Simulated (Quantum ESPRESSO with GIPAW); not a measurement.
# C (Diamond): NMR parameters from first principles

Wanted: NMR shieldings for each site of C (Diamond).

**The experiment to be reproduced.** 13C isotropic shift 37 ppm, in “Large Room Temperature Bulk DNP of 13C via P1 Centers in Diamond” (2022; PMC9589901). Shifts are on the scales named with the reference lines below.

Main program and level: Quantum ESPRESSO with GIPAW 8.0dev (patched build); DFT, PBEsol, plane-wave PAW (pslibrary 1.0.0 recipes), scalar-relativistic, GIPAW; a patched development version of the program.

## Step 1: Starting point

The structure is cubic, space group Fd-3m (No. 227). Conventional cell: a = 3.567 Å, b = 3.567 Å, c = 3.567 Å, α = 90.00°, β = 90.00°, γ = 90.00°. Nearest to C lie 4 C at 1.54 Å.

The cell is an entry of the Crystallography Open Database.

## Step 2: Ground state

First the ground state. The response equations take the occupied wavefunctions as exact, so conv_thr is set much tighter than for an energy. No empty states are asked for: the response is solved without them. The mesh has a spacing of 0.34 Å⁻¹ at most. The PAW files were made with ld1.x from the pslibrary 1.0.0 recipes, with GIPAW reconstruction switched on.

File scf.in:

```
&control
  calculation = 'scf'
  prefix = 'x'
  outdir = './tmp/'
  pseudo_dir = './'
/
&system
  ibrav = 0
  nat = 2
  ntyp = 1
  ecutwfc = 55
  ecutrho = 330
  nbnd = 4
/
&electrons
  conv_thr = 1.0d-10
  mixing_beta = 0.7
  electron_maxstep = 100
/
ATOMIC_SPECIES
  C 12.011 C.pbesol-n-kjpaw_psl.1.0.0-gipaw.UPF
CELL_PARAMETERS angstrom
  0.00000000 1.78337000 1.78337000
  1.78337000 0.00000000 1.78337000
  1.78337000 1.78337000 0.00000000
ATOMIC_POSITIONS crystal
  C 0.75000000 0.75000000 0.75000000
  C 0.50000000 0.50000000 0.50000000
K_POINTS automatic
  9 9 9 0 0 0
```

Run with:

```
$ mpirun -np 4 pw.x -nk 4 -in scf.in > scf.out
```

What it wrote:

```text
using ibrav=0 with symmetry is DISCOURAGED, use correct ibrav instead

     bravais-lattice index     =            0
     lattice parameter (alat)  =       4.7660  a.u.
     unit-cell volume          =      76.5510 (a.u.)^3
     number of atoms/cell      =            2
     number of atomic types    =            1
     number of electrons       =         8.00
     number of Kohn-Sham states=            4
     kinetic-energy cutoff     =      55.0000  Ry
     charge density cutoff     =     330.0000  Ry
     scf convergence threshold =      1.0E-10
     mixing beta               =       0.7000
     number of iterations used =            8  plain     mixing
     Exchange-correlation= SLA-PW-PSX-PSC
                           (   1   4  10   8   0   0   0)
[...]
C                 4.00    12.01100     C ( 1.00)

     48 Sym. Ops., with inversion, found (24 have fractional translation)
[...]
number of k points=    35
[...]
Dense  grid:     7799 G-vectors     FFT dimensions: (  32,  32,  32)

     Smooth grid:     4279 G-vectors     FFT dimensions: (  24,  24,  24)

     Check: negative core charge=   -0.000014

     Initial potential from superposition of free atoms

     starting charge       7.9999, renormalised to       8.0000
     Starting wfcs are    8 randomized atomic wfcs

     Self-consistent Calculation

     iteration #  1     ecut=    55.00 Ry     beta= 0.70
     Davidson diagonalization with overlap
     ethr =  1.00E-02,  avg # of iterations =  2.0

     total energy              =     -36.22233588 Ry
     estimated scf accuracy    <       0.10831208 Ry

     iteration #  2     ecut=    55.00 Ry     beta= 0.70
     Davidson diagonalization with overlap
     ethr =  1.35E-03,  avg # of iterations =  1.1

     total energy              =     -36.22783954 Ry
     estimated scf accuracy    <       0.00299625 Ry

     iteration #  3     ecut=    55.00 Ry     beta= 0.70
     Davidson diagonalization with overlap
     ethr =  3.75E-05,  avg # of iterations =  2.3

     total energy              =     -36.22874878 Ry
     estimated scf accuracy    <       0.00005191 Ry

[...]
total energy              =     -36.22882096 Ry
[...]
total energy              =     -36.22882289 Ry
[...]
total energy              =     -36.22882291 Ry
[...]
iteration #  7     ecut=    55.00 Ry     beta= 0.70
     Davidson diagonalization with overlap
     ethr =  3.10E-10,  avg # of iterations =  1.9

     total energy              =     -36.22882291 Ry
     estimated scf accuracy    <          2.7E-10 Ry

     iteration #  8     ecut=    55.00 Ry     beta= 0.70
     Davidson diagonalization with overlap
     ethr =  3.43E-12,  avg # of iterations =  4.8

     End of self-consistent calculation
     [one-electron energies left out]

!    total energy              =     -36.22882291 Ry
     total all-electron energy =      -151.786888 Ry
     estimated scf accuracy    <          2.9E-11 Ry

     The total energy is the sum of the following terms:
     one-electron contribution =       8.48506838 Ry
     hartree contribution      =       1.90685120 Ry
     xc contribution           =      -9.27422272 Ry
     ewald contribution        =     -25.57468850 Ry
     one-center paw contrib.   =     -11.77183127 Ry

     convergence has been achieved in   8 iterations
[...]
JOB DONE.
```

Elapsed: 1.6 s, on 4 MPI ranks of Arm Neoverse V1, shared host; peak memory 0.2 GiB; 6.2 s of CPU time.

It converged in 8 cycles to an estimated accuracy of 3e-11 Ry, on 35 irreducible k-points.

## Step 3: Magnetic response

A uniform field breaks periodicity, so gipaw.x applies it as a wave of small q and takes the limit. It solves for the first-order states, builds the induced current and gets the field at each nucleus by Biot–Savart; the PAW spheres add what the smooth waves miss near the nuclei. pawproj makes the reconstruction use the PAW data sets' own projectors.

File nmr.in:

```
&inputgipaw
  job = 'nmr'
  prefix = 'x'
  tmp_dir = './tmp/'
  restart_mode = 'from_scratch'
  verbosity = 'low'
  q_gipaw = 0.01
  spline_ps = .true.
  conv_threshold = 1.0d-11
  use_nmr_macroscopic_shape = .false.
  pawproj(1) = .true.
/
```

Run with:

```
$ mpirun -np 4 gipaw.x -in nmr.in > nmr.out
```

What it wrote:

```text
[banner, memory and clock lines left out]
[a note of our patched build left out]

     Parallelizing q-star over 1 images

     IMPORTANT: XC functional enforced from input :
     Exchange-correlation= PBESOL
                           (   1   4  10   8   0   0   0)
     Any further DFT definition will be discarded
     Please, verify this is what you really want

     Check: negative core charge=   -0.000014
[...]
alpha_pv=     43.0452 eV

     spline_ps is .false., expect some extrapolation errors

     q-space interpolation up to    66.00 Rydberg

     GIPAW job: nmr
     NMR macroscopic correction: no
[...]
Computing the magnetic susceptibility     isolve=0    ethr=  0.1000E-10
     Starting from scratch
     k-point #    1 of    35      pool #  1    cpu time:       0.2
[...]
End of magnetic susceptibility calculation

     f-sum rule (1st term):
            -7.8788          0.0000         -0.0000
             0.0000         -7.8788         -0.0000
            -0.0000         -0.0000         -7.8788

     f-sum rule (2nd term):
            -0.0662          0.0000         -0.0000
             0.0000         -0.0662         -0.0000
            -0.0000         -0.0000         -0.0662

     f-sum rule (should be    -7.9370):
            -7.9450          0.0000         -0.0000
             0.0000         -7.9450         -0.0000
            -0.0000         -0.0000         -7.9450

[... susceptibilities left out ...]
     Contributions to the NMR chemical shifts: -------------------------------

     Macroscopic shape contribution in ppm:                    0.00
             0.0000          0.0000          0.0000
             0.0000          0.0000          0.0000
             0.0000          0.0000          0.0000

     Core contribution in ppm:

     Atom  1  C   pos: (  1.060660  1.060660  1.060660)  core sigma:         199.99
     Atom  2  C   pos: (  0.707107  0.707107  0.707107)  core sigma:         199.99

     Bare contribution in ppm:

     Atom  1  C   pos: (  1.060660  1.060660  1.060660)  bare sigma:         -18.67
[...]
Atom  2  C   pos: (  0.707107  0.707107  0.707107)  bare sigma:         -18.67
[...]
Diamagnetic contribution in ppm:

     Atom  1  C   pos: (  1.060660  1.060660  1.060660)  dia sigma:           4.65
[...]
Atom  2  C   pos: (  0.707107  0.707107  0.707107)  dia sigma:           4.65
[...]
Paramagnetic contribution in ppm:

     Atom  1  C   pos: (  1.060660  1.060660  1.060660)  para sigma:         -35.83
[...]
Atom  2  C   pos: (  0.707107  0.707107  0.707107)  para sigma:         -35.83
[...]
Paramagnetic US occ-occ contribution in ppm:

     Atom  1  C   pos: (  1.060660  1.060660  1.060660)  para_oo sigma:          -0.25
[...]
Atom  2  C   pos: (  0.707107  0.707107  0.707107)  para_oo sigma:          -0.25
[...]
Paramagnetic US L_R Q_R contribution in ppm:

     Atom  1  C   pos: (  1.060660  1.060660  1.060660)  para_lq sigma:         -24.65
[...]
Atom  2  C   pos: (  0.707107  0.707107  0.707107)  para_lq sigma:         -24.65
[...]
Total NMR chemical shifts in ppm: ---------------------------------------
     (adopting the Simpson convention for anisotropy and asymmetry)-----------

     Atom  1  C   pos: (  1.060660  1.060660  1.060660)  Total sigma:         125.24
           125.2356          0.0000          0.0000
            -0.0000        125.2356         -0.0000
             0.0000         -0.0000        125.2356

     C       1    anisotropy:      0.00    eta:    0.0000
[...]
Atom  2  C   pos: (  0.707107  0.707107  0.707107)  Total sigma:         125.24
[... its tensor is left out ...]
```

Wall time 13 s (4 MPI ranks); peak memory 0.19 GiB.

The f-sum rule is met to 0.0080 of 7.9 (0.1 %). Converged shieldings require that this miss be small, but a small miss does not prove them.

From the symmetric part of each tensor, with principal values σ11 ≤ σ22 ≤ σ33: σ_iso is their mean, the span is σ33 − σ11 and the skew 3(σ_iso − σ22)/span. (gipaw.x prints an anisotropy in another convention.)

```csv
site,atom no.,atoms in cell,σ_iso (ppm),span (ppm),skew
C,1,2,125.2,0.0,-
```

The macroscopic shape term is switched off. For a spherical sample the valence susceptibility of this run would add about 14 ppm to every site, a rough estimate, since the susceptibility converges slowly and lacks part of the PAW terms. Differences within the crystal don't depend on it, but shieldings of different compounds can't be compared to better than about that much without it.

C sits on cubic site symmetry, where the tensor must be isotropic.

## Step 4: NMR parameters by site

A shielding is counted from the bare nucleus and a shift from a reference compound, with the opposite sign. Here the reference is a mean over several measured solids, with the slope held at one.

To turn shieldings into shifts, lines fitted to measured solids are used. 13C: δ = (162.3 − σ), zero at TMS, fitted to 4 measured values, from Li2CO3, MgCO3, Na2CO3 and SiC, with a scatter of 0.94 ppm r.m.s. (this compound left out), on σ without the shape term. Kinds of site that fitted badly were split off after the misses were seen, so the scatter is that of the points kept.

Covalently bonded atoms count as neighbours within 1.18 times the sum of their radii. Otherwise a cation's neighbours lie within 1.2 times its shortest bond (1.3 for large cations, each anion's radius taken off where they differ), and an anion's are the cations that count it.

```csv
site,atom no.,atoms in cell,surroundings,bonds (Å),δ_iso (ppm)
C,1,2,4 C neighbours,1.544,37.0
```

Simulated spectrum, 13C MAS at 12.5 kHz, 23.5 T (251.6 MHz), lines broadened by 0.8 ppm; rigid lattice, with dipolar and J couplings left out: a single narrow line at 37.0 ppm.

## Step 5: Cost against result

Each row names what was changed: another mesh tests the sampling of the zone; another functional shows how far the paramagnetic term hangs on the exchange-correlation form; another cutoff tests the basis.

Changes of σ_iso (ppm) against the run above (PBEsol, cutoffs 55 and 330 Ry, mesh 9×9×9, 56 s). Times are CPU times of pw.x and gipaw.x together, on 4 MPI ranks of Arm Neoverse V1, shared host; on a shared host they are rough.

```csv
run,CPU time,f-sum miss,C
mesh 11×11×11,83 s,0.0016,-0.1
PBE,51 s,0.0074,-1.6
cutoffs 45 and 330 Ry,52 s,0.0068,+0.1
```

The largest move is -1.6 ppm, on C, from PBE.

## Step 6: Against experiment

```csv
quantity,site,measured,calculated,difference
13C isotropic shift (ppm),C,37,37.0,+0.0
```

## Step 7: What came out

```json
{
  "13C shift": "37.0 ppm"
}
```

13C has one site (4 C neighbours), with isotropic shift 37.0 ppm. Verdict on the shifts: 13C good, missed by 0.044 ppm at most, within the scatter of its line. Going to mesh 11×11×11 changes no isotropic shielding by more than 0.14 ppm, so the main run is converged in that respect. A higher cutoff was not carried through on these files. The largest change with the functional is 1.6 ppm in absolute shielding; part of that drops out once each functional has its own reference line. This build of gipaw.x prints that it is not audited and that its numbers are no references by themselves. It also reports spline_ps as false although the input sets it; why was not traced.

[Banner, clock, file and message-heading lines were taken out of the pw.x and gipaw.x logs.]

[Logs are printed without paths, hosts, clocks, repeated set-up lines and the standing remarks that a program may print on its own settings, such as how far it seeks lower states.]

[Hosts, paths, dates, database ids (printed as entryN), source tags and the programs' standing remarks are cut or masked in the printed files.]

[Where no reference line passes its bar on scatter, no shift is given, so a measured shift of this compound may stand uncompared.]
